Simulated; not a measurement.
# MoS3 (model structure): convergence and level of theory in optics, part 2 of 2

Settings are changed, step by step, from a base run on MoS3 (model structure). The cell was made here by substitution or stacking, whether or not such a phase is known. It was built so: All O replaced by S and W replaced by Mo in the Pm-3m structure of WO3.

DFT, PBE, plane-wave PAW, default files, scalar-relativistic, independent-particle optical response without local fields.

So far. Step 4 (Coarser mesh, 5×5×5): The conductivity's main peak above 1 eV stays at 1.30 eV, the Drude plasma energy along the first axis stays at 4.60 eV and the centre of weight of the strongest loss peak stays at 19.9 eV, in 71 % of the base run's time.

**6. Functional LDA (continued)**

Level of this step: DFT, LDA, plane-wave PAW, default files, scalar-relativistic, independent-particle optical response without local fields.

The Im ε has structure finer than the step of the table below, so its rows give means over 1 eV, whole bins alone (the curve runs from 0.3 to 30 eV). Peaks (eV: height): base run 1.3: 64.9; functional LDA 1.2: 69.1.

The runs together. Im ε against photon energy; means over each step:

| photon energy (eV) | base run | functional LDA |
| --- | --- | --- |
| 1 | 31.3 | 33.0 |
| 2 | 9.43 | 8.73 |
| 3 | 3.49 | 3.49 |
| 4 | 5.39 | 5.41 |
| 5 | 4.12 | 4.18 |
| 6 | 1.77 | 1.90 |
| 7 | 1.41 | 1.57 |
| 8 | 1.73 | 2.12 |
| 9 | 2.89 | 3.20 |
| 10 | 3.39 | 3.13 |
| 11 | 2.70 | 2.41 |
| 12 | 1.94 | 2.01 |
| 13 | 2.69 | 2.73 |
| 14 | 2.62 | 2.47 |
| 15 | 1.98 | 1.87 |
| 16 | 1.19 | 1.12 |
| 17 | 0.611 | 0.598 |
| 18 | 0.409 | 0.393 |
| 19 | 0.272 | 0.273 |
| 20 | 0.237 | 0.237 |
| 21 | 0.196 | 0.193 |
| 22 | 0.158 | 0.163 |
| 23 | 0.170 | 0.177 |
| 24 | 0.142 | 0.131 |
| 25 | 0.114 | 0.116 |
| 26 | 0.124 | 0.123 |
| 27 | 0.0919 | 0.0888 |
| 28 | 0.0816 | 0.0838 |
| 29 | 0.0751 | 0.0750 |

The conductivity's main peak above 1 eV goes from 1.30 to 1.26 eV, the Drude plasma energy along the first axis goes from 4.60 to 4.68 eV and the centre of weight of the strongest loss peak goes from 19.9 to 19.8 eV, at about the same cost.

**7. Sum at the mesh points, 9×9×9**

How good is the plain sum over mesh points?

This step: DFT, PBE, plane-wave PAW, default files, scalar-relativistic, independent-particle optical response without local fields.

input.yaml reads:

```yaml
crystal:
  lattice:
    - [4.6861627505, 0.0, 0.0]
    - [0.0, 4.6861627505, 0.0]
    - [0.0, 0.0, 4.6861627505]
  atoms:
    - { symbol: Mo, position: [0.0, 0.0, 0.0] }
    - { symbol: S, position: [0.5, 0.0, 0.0] }
    - { symbol: S, position: [0.0, 0.5, 0.0] }
    - { symbol: S, position: [0.0, 0.0, 0.5] }
kpoints:
  mp_grid: { grid: [6, 6, 6] }
scf:
  occupations: { method: fermi_dirac, width: 0.1 }
hamiltonian:
  xc: pbe
  pseudopotentials: { kind: paw }
output:
  optics:
    e_range: [0, 30]
    de: 0.05
    sigma: 0.1
    drude_damping: 0.05
    nscf_kmesh: { grid: [9, 9, 9] }
    kdotp_interpolation: "off"
    bands: auto
```

Command:

```sh
> dft run input.yaml --threads 2 --pin off --max-ram 5120MiB --backend cpu --events-out ev --progress --plain --runs-dir out
```

Numbers of over 12 decimals in the logs are rounded to 6 here.

Log:

```text
[...]
Crystal: 4 atoms, lattice volume = 102.909 Å³
Basis set: ecut = 420 eV, 2007 PW (Γ)
Bands: 20, of which v1, the nominal top of the filled ones, is band 16 counted from 1 (15 counted from 0)
[...]
k-points: 20 of 216
[...]
SCF 1 converged in 8 iterations: F = -7662.203967 eV  dr2 = 1.58e-12
[...]
SCF converged after 8 iterations
Free energy (F): -7662.203967 eV
[...]
Fermi energy:    4.939423 eV
[...]
(head of the table of spectra)
# intraband_term = drude
# n_periodic_directions = 3
[...]
# eps1_interband_at_0_completed(xx yy zz) = 112.155925 112.155925 112.155925
# k_sum = mesh_points (output.optics.kdotp_interpolation: off)
# f_sum_interband_n_eff(xx yy zz) = 25.370582 25.370582 25.370582
# f_sum_interband_n_eff_momentum_only(xx yy zz) = 28.398042 28.398042 28.398042
# fermi_ev = 4.921203
# fermi_mp_grid = 9 9 9
# fermi_mp_shift = 0 0 0
# occupation_method = fermi_dirac
# smearing_width_ev = 1e-1
# intraband_participation_number = 384.107088 of 729 mesh points
# intraband_mesh_spread = 1.240501
# drude_damping_ev = 5e-2
[...]
# drude_plasma_energy_ev(xx yy zz) = 4.068655 4.068655 4.068655
# intraband_mesh_error_estimate(xx yy zz lowest highest) = -0.189161 -0.189161 -0.189161 -0.189161 -0.189161
# f_sum_intraband_n_eff(xx yy zz) = 1.235490 1.235490 1.235490
# f_sum_n_eff(xx yy zz) = 26.607130 26.607130 26.607130 of n_electrons = 32.000000
```

Elapsed: 15 s, on 2 threads of Arm Neoverse V2, shared host; peak memory 0.52 GiB.

Read-outs, printed or worked out from the files:

```
centre of weight of the strongest loss peak in the window : 19.87 eV
Drude plasma energy, first axis                           : 4.069 eV
spectra valid up to                                       : 37.07 eV
electrons in the f-sum                                    : 26.61
```

The sum runs over mesh points 0.15 Å⁻¹ apart with no interpolation, so peaks are partly noise of the mesh, and the Drude plasma energy, a sum over the Fermi surface, isn't converged.

The Im ε has structure finer than the step of the table below, so its rows give means over 1 eV, whole bins alone (the curve runs from 0.3 to 30 eV). Peaks (eV: height): base run 1.3: 64.9; sum at the mesh points, 9×9×9 0.7: 28.3, 1.2: 74.1.

The runs together. Im ε against photon energy; means over each step:

| photon energy (eV) | base run | sum at the mesh points, 9×9×9 |
| --- | --- | --- |
| 1 | 31.3 | 33.7 |
| 2 | 9.43 | 8.54 |
| 3 | 3.49 | 3.71 |
| 4 | 5.39 | 5.54 |
| 5 | 4.12 | 4.09 |
| 6 | 1.77 | 1.98 |
| 7 | 1.41 | 1.32 |
| 8 | 1.73 | 1.73 |
| 9 | 2.89 | 2.92 |
| 10 | 3.39 | 3.36 |
| 11 | 2.70 | 2.80 |
| 12 | 1.94 | 1.92 |
| 13 | 2.69 | 2.62 |
| 14 | 2.62 | 2.63 |
| 15 | 1.98 | 1.98 |
| 16 | 1.19 | 1.19 |
| 17 | 0.611 | 0.597 |
| 18 | 0.409 | 0.413 |
| 19 | 0.272 | 0.279 |
| 20 | 0.237 | 0.234 |
| 21 | 0.196 | 0.195 |
| 22 | 0.158 | 0.159 |
| 23 | 0.170 | 0.172 |
| 24 | 0.142 | 0.138 |
| 25 | 0.114 | 0.116 |
| 26 | 0.124 | 0.122 |
| 27 | 0.0919 | 0.0913 |
| 28 | 0.0816 | 0.0794 |
| 29 | 0.0751 | 0.0741 |

The Drude plasma energy along the first axis goes from 4.60 to 4.07 eV and the centre of weight of the strongest loss peak stays at 19.9 eV, in 31 % of the base run's time.

**8. Cost and result**

Missteps, static runs and runs along another axis are left out of this table.

Times are for 2 threads of Arm Neoverse V2, shared host. The series side by side:

| no. | run | Drude plasma energy, first axis (eV) | centre of weight of the strongest loss peak in the window (eV) | time | memory (GiB) |
| --- | --- | --- | --- | --- | --- |
| 1 | spectrum | 4.597 | 19.91 | 47 s | 1.1 |
| 2 | coarser mesh, 5×5×5 | 4.596 | 19.91 | 33 s | 0.76 |
| 3 | functional LDA | 4.677 | 19.82 | 48 s | 1.1 |
| 4 | sum at the mesh points, 9×9×9 (k not converged) | 4.069 | 19.87 | 15 s | 0.52 |

**9. Summary of results**

```json
{"main peak of the optical conductivity above 1 eV, first axis": "1.30 eV", "Drude plasma energy, first axis": "4.60 eV", "centre of weight of the strongest loss peak in the window, first axis": "19.9 eV"}
```

In words: The Drude plasma energy along the first axis, missteps apart, moves most in “sum at the mesh points, 9×9×9” (-11 %) and “functional LDA” (+2 %). It changes by under 1 % in “coarser mesh, 5×5×5”. Along x the bare Drude plasma energy is 4.6 eV; Re ε first rises through zero at 0.80 eV, far lower, because interband transitions screen the carriers. Im ε is 14 there, so the loss peak at that energy is weak. Across the runs of step 8 the Drude plasma energy, first axis runs from 4.07 eV (sum at the mesh points, 9×9×9 (k not converged)) to 4.68 eV (functional LDA), while the wall time spans a factor of 3.3. In the base run ε includes the program's bounded estimate of what the bands above those summed add. The carriers' damping of 0.05 eV is typed, not computed; at 0.8 eV the carriers give 14 % of Im ε along the first axis; the rest comes from the sum over bands, which at low energy also holds close bands and the noise of the mesh. The run has no spin polarisation; magnetic order or correlation, untested here, could change the spectrum. The Fermi-Dirac width of 0.1 eV acts as an electron temperature of 1200 K in the carriers' term.

[Logs are printed without paths, hosts, clocks, repeated set-up lines and the standing remarks that a program may print on its own settings, such as how far it seeks lower states.]

[Hosts, paths, dates, database ids (printed as entryN), source tags and the programs' standing remarks are cut or masked in the printed files.]
